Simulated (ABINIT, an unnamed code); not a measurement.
# CuI (Marshite): Bethe-Salpeter spectra with ABINIT, part 3 of 4

Aim: the absorption spectrum of CuI (Marshite) with electron-hole interaction, and what each part of the kernel does.

ABINIT 10.8.3 and the unnamed code; PBE and many-body steps on it, plane waves. Known limits of the many-body steps: not at the basis limit; d shell near the gap, gap tends to lie low; no spin-orbit coupling; bindings not settled in the k mesh.

So far. Step 7 (Beyond Tamm-Dancoff): The lowest state lies at 1.310 eV, 0.263 eV under the direct gap. Step 9 (Dielectric constant by perturbation theory): The field response gives a mean ε∞ of 6.39, which the model screening below takes as its input.

The database entry behind the starting cell differs from later determinations by our own check (about 0.15 % long (mineral sample)), so it need not match the best structure at ambient conditions.

In doubt: a PseudoDojo file used here is known to give poor structures and forces, which bears on pressures, cells, forces and phonons.

### Step 10. Model screening

This step: ABINIT 10.8.3; Bethe-Salpeter equation on PBE with a scissors shift, plane waves, norm-conserving pseudopotentials.

File run.abi:

```
acell 3*1.0 Angstrom
rprim 
  0.000000000000 3.031500000000 3.031500000000
  3.031500000000 -0.000000000000 3.031500000000
  3.031500000000 3.031500000000 0.000000000000
ntypat 2
znucl 29 53
natom 2
typat 1 2
xred 
  0.250000000000 0.250000000000 0.250000000000
  0.000000000000 0.000000000000 0.000000000000
pp_dirpath "pseudos"
pseudos "Cu.upf, I.upf"
ecut 42
ngkpt 4 4 4
nshiftk 1
shiftk 0 0 0
kptopt 1
chksymbreak 0
istwfk *1
occopt 1
irdwfk 1
optdriver 99
bs_calctype 1
mbpt_sciss 0.480 eV
bs_loband 6
nband 17
bs_exchange_term 1
bs_coulomb_term 21
bs_coupling 0
bs_algorithm 2
bs_freq_mesh 0 8 0.05 eV
zcut 0.15 eV
ecuteps 4
ecutwfn 21
inclvkb 2
mdf_epsinf 6.39
irdden 1
bs_haydock_niter 300
bs_haydock_tol -0.02 0
indata_prefix "in"
outdata_prefix "out"
tmpdata_prefix "tmp"
```

Started as:

```bash
> OMP_NUM_THREADS=1 mpirun -n 8 abinit run.abi > log
```

Numbers of over 12 decimals in the logs are rounded to 6 here.

What it wrote:

```text
.Version 10.8.3 of ABINIT. v10.8.2 released Aug 2026.

 Symmetries : space group F-4 3 m (#216); Bravais cF (face-center cubic)
[... echo of the input left out ...]
== DATASET  1 ==================================================================
-   mpi_nproc: 8, omp_nthreads: 1 (-1 if OMP is not activated)

--- !DatasetInfo
iteration_state: {dtset: 1, }
dimensions: {natom: 2, nkpt: 8, mband: 17, nsppol: 1, nspinor: 1, nspden: 1, mpw: 1759, }
cutoff_energies: {ecut:  21.0, pawecutdg:  -1.0, }
[...]
0.0500  10.3796   0.0461   8.7973   0.0177  10.7644   0.0472
   0.1000  10.4013   0.0932   8.8059   0.0355  10.7867   0.0953
[...]
0.4000  10.8799   0.4679   8.9862   0.1569  11.2758   0.4666
   0.4500  11.0335   0.5648   9.0406   0.1819  11.4311   0.5585

== END DATASET(S) ==============================================================
================================================================================

 -outvars: echo values of variables after computation  --------
           etotal      0.0000000000E+00
            nband          17
             nkpt           8
          spgroup         216
 [... the other variables as echoed above ...]

 Calculation completed.
```

Numbers from this step:

```yaml
direct_gap_of_the_transition_levels: 1.573 eV
transitions_in_the_window: 2048
coulomb_term_of_one_mesh_cell: 0.4192 eV
```

Mean over the three Cartesian directions of q; broadening 0.15 eV; transition window only. Limits: finite bands, cutoff and mesh; d shell near the gap, gap tends to lie low; no spin-orbit coupling; exciton not shown settled in the k mesh. Table of ε₂ by photon energy; read off at these points:

```
photon energy (eV)    BSE  no electron-hole interaction  Kohn-Sham, no shift
              0.00      0                             0                    0
              0.20  0.198                        0.0724                0.195
              0.40  0.467                         0.157                0.468
              0.60  0.958                         0.273                 1.00
              0.80   2.21                         0.459                 2.54
              1.00   7.02                         0.824                 8.80
              1.15   14.6                          1.42                 10.7
              1.20   13.5                          1.76                 8.14
              1.40   4.23                          5.30                 2.55
              1.60   1.88                          11.8                 1.31
              1.80   1.38                          3.89                 1.04
              2.00   1.56                          1.64                 1.18
              2.20   2.68                          1.11                 1.90
              2.40   7.50                          1.10                 4.65
              2.55   15.0                          1.36                 10.9
              2.60   13.9                          1.52                 12.3
              2.80   5.71                          3.08                 8.23
              3.00   3.23                          9.50                 3.53
              3.20   1.93                          9.63                 1.93
              3.40   2.20                          5.26                 1.92
              3.60   2.99                          2.29                 2.24
              3.80   5.27                          1.81                 3.58
              4.00   10.4                          2.18                 9.59
              4.10   11.6                          2.29                 13.8
              4.20   10.9                          2.76                 15.8
              4.25   10.2                          3.22                 16.3
              4.40   8.18                          6.25                 10.9
              4.60   5.68                          14.2                 5.23
              4.75   6.36                          16.2                 5.31
              4.80   6.55                          14.8                 5.46
              5.00   4.63                          6.61                 3.68
              5.20   3.04                          5.16                 2.59
              5.40   3.17                          4.66                 3.02
              5.60   6.53                          2.85                 6.52
              5.80   13.9                          2.65                 15.7
              6.00   7.90                          4.46                 9.98
              6.20   4.91                          12.4                 6.15
              6.30   4.58                          15.9                 5.14
              6.40   5.09                          13.3                 5.31
              6.60   6.75                          7.62                 7.06
              6.80   8.90                          5.10                 12.5
              6.95   11.2                          5.84                 13.4
              7.00   10.5                          6.24                 12.1
              7.20   5.90                          9.51                 6.34
              7.40   2.91                          14.2                 3.45
              7.60   2.16                          8.80                 3.05
              7.80   1.80                          4.24                 2.43
```

### Step 11. Empty states on the mesh, 6×6×6 mesh, 27 bands

This step: DFT, PBE, plane waves, norm-conserving pseudopotentials.

File run.abi:

```
acell 3*1.0 Angstrom
rprim 
  0.000000000000 3.031500000000 3.031500000000
  3.031500000000 -0.000000000000 3.031500000000
  3.031500000000 3.031500000000 0.000000000000
ntypat 2
znucl 29 53
natom 2
typat 1 2
xred 
  0.250000000000 0.250000000000 0.250000000000
  0.000000000000 0.000000000000 0.000000000000
pp_dirpath "pseudos"
pseudos "Cu.upf, I.upf"
ecut 42
ngkpt 6 6 6
nshiftk 1
shiftk 0.11 0.21 0.31
kptopt 3
chksymbreak 0
iscf -2
irdden 1
istwfk *1
nband 27
nbdbuf 4
tolwfr 1e-09
nstep 60
prtvol 0
indata_prefix "in"
outdata_prefix "out"
tmpdata_prefix "tmp"
```

What it wrote:

```text
.Version 10.8.3 of ABINIT. v10.8.2 released Aug 2026.

 Symmetries : space group F-4 3 m (#216); Bravais cF (face-center cubic)
[... echo of the input left out ...]
== DATASET  1 ==================================================================
-   mpi_nproc: 8, omp_nthreads: 1 (-1 if OMP is not activated)

--- !DatasetInfo
iteration_state: {dtset: 1, }
dimensions: {natom: 2, nkpt: 216, mband: 27, nsppol: 1, nspinor: 1, nspden: 1, mpw: 4927, }
cutoff_energies: {ecut:  42.0, pawecutdg:  -1.0, }
[...]
0.07558    0.07570    0.13903    0.14198    0.14264    0.18867    0.31957    0.32306
   0.32385    0.45274    0.48961    0.49795    0.54864    0.55001    0.55880    0.65683
   0.95811    0.96881    0.98040
 prteigrs : prtvol=0 or 1, do not print more k-points.

== END DATASET(S) ==============================================================
================================================================================

 -outvars: echo values of variables after computation  --------
            nband          27
             nkpt         216
          spgroup         216
 [... the other variables as echoed above ...]

 Calculation completed.
```

This step gave:

| Item | Value |
| --- | --- |
| gap | 1.253 eV |
| k of the valence top | 0.0183, 0.035, 0.0517 |
| k of the conduction bottom | 0.0183, 0.035, 0.0517 |
| least direct gap | 1.253 eV |
| k points computed | 216 |
| lowest point of the top converged band, above the valence top | 11.32 eV |

On this mesh the gap is 1.253 eV.

### Step 12. Denser, shifted k mesh (6×6×6)

This step: Bethe-Salpeter equation on PBE with a scissors shift, plane waves, norm-conserving pseudopotentials.

run.abi, as its differences from that of step 11:

```diff
@@ -20,10 +20,23 @@
 chksymbreak 0
-iscf -2
+istwfk *1
+occopt 1
+irdwfk 1
+optdriver 99
+bs_calctype 1
+mbpt_sciss 0.480 eV
+bs_loband 6
+nband 17
+bs_exchange_term 1
+bs_coulomb_term 21
+bs_coupling 0
+bs_algorithm 2
+bs_freq_mesh 0 8 0.05 eV
+zcut 0.15 eV
+ecuteps 3
+ecutwfn 21
+inclvkb 2
+mdf_epsinf 6.39
 irdden 1
-istwfk *1
-nband 27
-nbdbuf 4
-tolwfr 1e-09
-nstep 60
-prtvol 0
+bs_haydock_niter 300
+bs_haydock_tol -0.02 0
 indata_prefix "in"
```

What it wrote:

```text
.Version 10.8.3 of ABINIT. v10.8.2 released Aug 2026.

 Symmetries : space group F-4 3 m (#216); Bravais cF (face-center cubic)
[... echo of the input left out ...]
== DATASET  1 ==================================================================
-   mpi_nproc: 8, omp_nthreads: 1 (-1 if OMP is not activated)

--- !DatasetInfo
iteration_state: {dtset: 1, }
dimensions: {natom: 2, nkpt: 216, mband: 17, nsppol: 1, nspinor: 1, nspden: 1, mpw: 1754, }
cutoff_energies: {ecut:  21.0, pawecutdg:  -1.0, }
[...]
0.0500   6.6168   0.0081   6.0221   0.0044   6.9013   0.0087
   0.1000   6.6208   0.0163   6.0243   0.0089   6.9056   0.0175
[...]
0.4000   6.7034   0.0722   6.0689   0.0371   6.9944   0.0758
   0.4500   6.7282   0.0838   6.0819   0.0423   7.0208   0.0873

== END DATASET(S) ==============================================================
================================================================================

 -outvars: echo values of variables after computation  --------
           etotal      0.0000000000E+00
            nband          17
             nkpt         216
          spgroup         216
 [... the other variables as echoed above ...]

 Calculation completed.
```

Numbers from this step:

```yaml
direct_gap_of_the_transition_levels: 1.733 eV
transitions_in_the_window: 6912
coulomb_term_of_one_mesh_cell: 0.2794 eV
```

The ε₂ has structure finer than the step of the table below, so its rows give means over 0.25 eV, whole bins alone (the curve runs from 0 to 7.95 eV). Peaks (eV: height): BSE 1.450: 2.49, 2.950: 5.90, 4.250: 7.70, 5.900: 9.89, 6.700: 9.26; no electron-hole interaction 3.350: 4.43, 4.800: 7.44, 6.350: 8.99, 7.250: 11.6; Kohn-Sham, no shift 2.850: 4.39, 4.350: 7.42, 5.900: 8.95, 6.800: 11.6.

Mean over the three Cartesian directions of q; broadening 0.15 eV; transition window only. Limits: finite bands, cutoff and mesh; d shell near the gap, gap tends to lie low; no spin-orbit coupling; exciton not shown settled in the k mesh. The ε₂ by photon energy; means over each step:

```
photon energy (eV)     BSE  no electron-hole interaction  Kohn-Sham, no shift
              0.25  0.0446                        0.0222               0.0417
              0.50  0.0989                        0.0472               0.0960
              0.75   0.182                        0.0793                0.197
              1.00   0.364                         0.129                0.529
              1.25    1.07                         0.232                 1.42
              1.50    2.17                         0.604                0.872
              1.75    1.23                          1.46                0.798
              2.00    1.82                         0.837                 1.63
              2.25    3.57                         0.853                 2.17
              2.50    4.41                          1.70                 2.64
              2.75    4.72                          2.23                 3.62
              3.00    5.29                          2.67                 3.73
              3.25    3.36                          3.76                 2.81
              3.50    3.66                          3.62                 3.74
              3.75    4.07                          2.84                 4.46
              4.00    5.84                          3.82                 5.72
              4.25    7.34                          4.53                 7.05
              4.50    6.24                          5.86                 6.20
              4.75    5.34                          7.10                 5.57
              5.00    5.54                          6.06                 5.54
              5.25    4.96                          5.63                 5.16
              5.50    5.54                          5.47                 5.76
              5.75    8.11                          5.18                 8.04
              6.00    8.87                          5.87                 8.21
              6.25    6.38                          8.22                 6.85
              6.50    7.82                          8.07                 8.44
              6.75    9.00                          6.85                 11.1
              7.00    6.56                          8.67                 8.46
              7.25    3.94                          11.1                 5.86
              7.50    3.25                          8.14                 5.59
              7.75    3.25                          5.80                 4.76
```

### Step 13. Empty states on the mesh, 8×8×8 mesh, 27 bands

This step: DFT, PBE, plane waves, norm-conserving pseudopotentials.

File run.abi:

```
acell 3*1.0 Angstrom
rprim 
  0.000000000000 3.031500000000 3.031500000000
  3.031500000000 -0.000000000000 3.031500000000
  3.031500000000 3.031500000000 0.000000000000
ntypat 2
znucl 29 53
natom 2
typat 1 2
xred 
  0.250000000000 0.250000000000 0.250000000000
  0.000000000000 0.000000000000 0.000000000000
pp_dirpath "pseudos"
pseudos "Cu.upf, I.upf"
ecut 42
ngkpt 8 8 8
nshiftk 1
shiftk 0.11 0.21 0.31
kptopt 3
chksymbreak 0
iscf -2
irdden 1
istwfk *1
nband 27
nbdbuf 4
tolwfr 1e-09
nstep 60
prtvol 0
indata_prefix "in"
outdata_prefix "out"
tmpdata_prefix "tmp"
```

What it wrote:

```text
.Version 10.8.3 of ABINIT. v10.8.2 released Aug 2026.

 Symmetries : space group F-4 3 m (#216); Bravais cF (face-center cubic)
[... echo of the input left out ...]
== DATASET  1 ==================================================================
-   mpi_nproc: 8, omp_nthreads: 1 (-1 if OMP is not activated)

--- !DatasetInfo
iteration_state: {dtset: 1, }
dimensions: {natom: 2, nkpt: 512, mband: 27, nsppol: 1, nspinor: 1, nspden: 1, mpw: 4926, }
cutoff_energies: {ecut:  42.0, pawecutdg:  -1.0, }
[...]
0.07562    0.07569    0.14071    0.14250    0.14287    0.18647    0.32050    0.32249
   0.32294    0.45080    0.49345    0.49857    0.54847    0.54925    0.55463    0.65386
   0.96736    0.97872    0.98408
 prteigrs : prtvol=0 or 1, do not print more k-points.

== END DATASET(S) ==============================================================
================================================================================

 -outvars: echo values of variables after computation  --------
            nband          27
             nkpt         512
          spgroup         216
 [... the other variables as echoed above ...]

 Calculation completed.
```

Numbers from this step:

| Item | Value |
| --- | --- |
| gap | 1.186 eV |
| k of the valence top | 0.0138, 0.0263, 0.0388 |
| k of the conduction bottom | 0.0138, 0.0263, 0.0388 |
| least direct gap | 1.186 eV |
| k points computed | 512 |
| lowest point of the top converged band, above the valence top | 11.20 eV |

On this mesh the gap is 1.186 eV.

### Step 14. Denser, shifted k mesh (8×8×8)

This step: Bethe-Salpeter equation on PBE with a scissors shift, plane waves, norm-conserving pseudopotentials.

run.abi, as its differences from that of step 13:

```diff
@@ -20,10 +20,23 @@
 chksymbreak 0
-iscf -2
+istwfk *1
+occopt 1
+irdwfk 1
+optdriver 99
+bs_calctype 1
+mbpt_sciss 0.480 eV
+bs_loband 11
+nband 17
+bs_exchange_term 1
+bs_coulomb_term 21
+bs_coupling 0
+bs_algorithm 2
+bs_freq_mesh 0 8 0.05 eV
+zcut 0.15 eV
+ecuteps 3
+ecutwfn 21
+inclvkb 2
+mdf_epsinf 6.39
 irdden 1
-istwfk *1
-nband 27
-nbdbuf 4
-tolwfr 1e-09
-nstep 60
-prtvol 0
+bs_haydock_niter 300
+bs_haydock_tol -0.02 0
 indata_prefix "in"
```

What it wrote:

```text
.Version 10.8.3 of ABINIT. v10.8.2 released Aug 2026.

 Symmetries : space group F-4 3 m (#216); Bravais cF (face-center cubic)
[... echo of the input left out ...]
== DATASET  1 ==================================================================
-   mpi_nproc: 8, omp_nthreads: 1 (-1 if OMP is not activated)

--- !DatasetInfo
iteration_state: {dtset: 1, }
dimensions: {natom: 2, nkpt: 512, mband: 17, nsppol: 1, nspinor: 1, nspden: 1, mpw: 1758, }
cutoff_energies: {ecut:  21.0, pawecutdg:  -1.0, }
[...]
0.0500   4.6756   0.0065   4.2283   0.0035   4.9765   0.0070
   0.1000   4.6788   0.0131   4.2301   0.0071   4.9799   0.0140
[...]
0.4000   4.7451   0.0580   4.2659   0.0297   5.0506   0.0599
   0.4500   4.7651   0.0673   4.2763   0.0339   5.0715   0.0688

== END DATASET(S) ==============================================================
================================================================================

 -outvars: echo values of variables after computation  --------
           etotal      0.0000000000E+00
            nband          17
             nkpt         512
          spgroup         216
 [... the other variables as echoed above ...]

 Calculation completed.
```

This step gave:

| Item | Value |
| --- | --- |
| direct gap of the transition levels | 1.666 eV |
| transitions in the window | 6144 |
| Coulomb term of one mesh cell | 0.2096 eV |

(Continued in part 4 of 4.)

[Paths, hosts, dates, memory and timing lines, banners, echoed tables and standing remarks are left out of the program output.]

[Logs are printed without paths, hosts, clocks, repeated set-up lines and the standing remarks that a program may print on its own settings, such as how far it seeks lower states.]

[Runs of the session that timed out or met a known fault of the program may be left out.]

[Hosts, paths, dates, database ids (printed as entryN), source tags and the programs' standing remarks are cut or masked in the printed files.]

[G0W0 gaps are taken among the corrected bands and points alone; a level outside them can change the order at an edge.]

[Where the unnamed code stands beside ABINIT at settings called matched, ABINIT's density can come from a denser mesh and the files from another edition; pairs whose starting gaps differed by over 0.03 eV were left out, so agreement reads better than it is.]
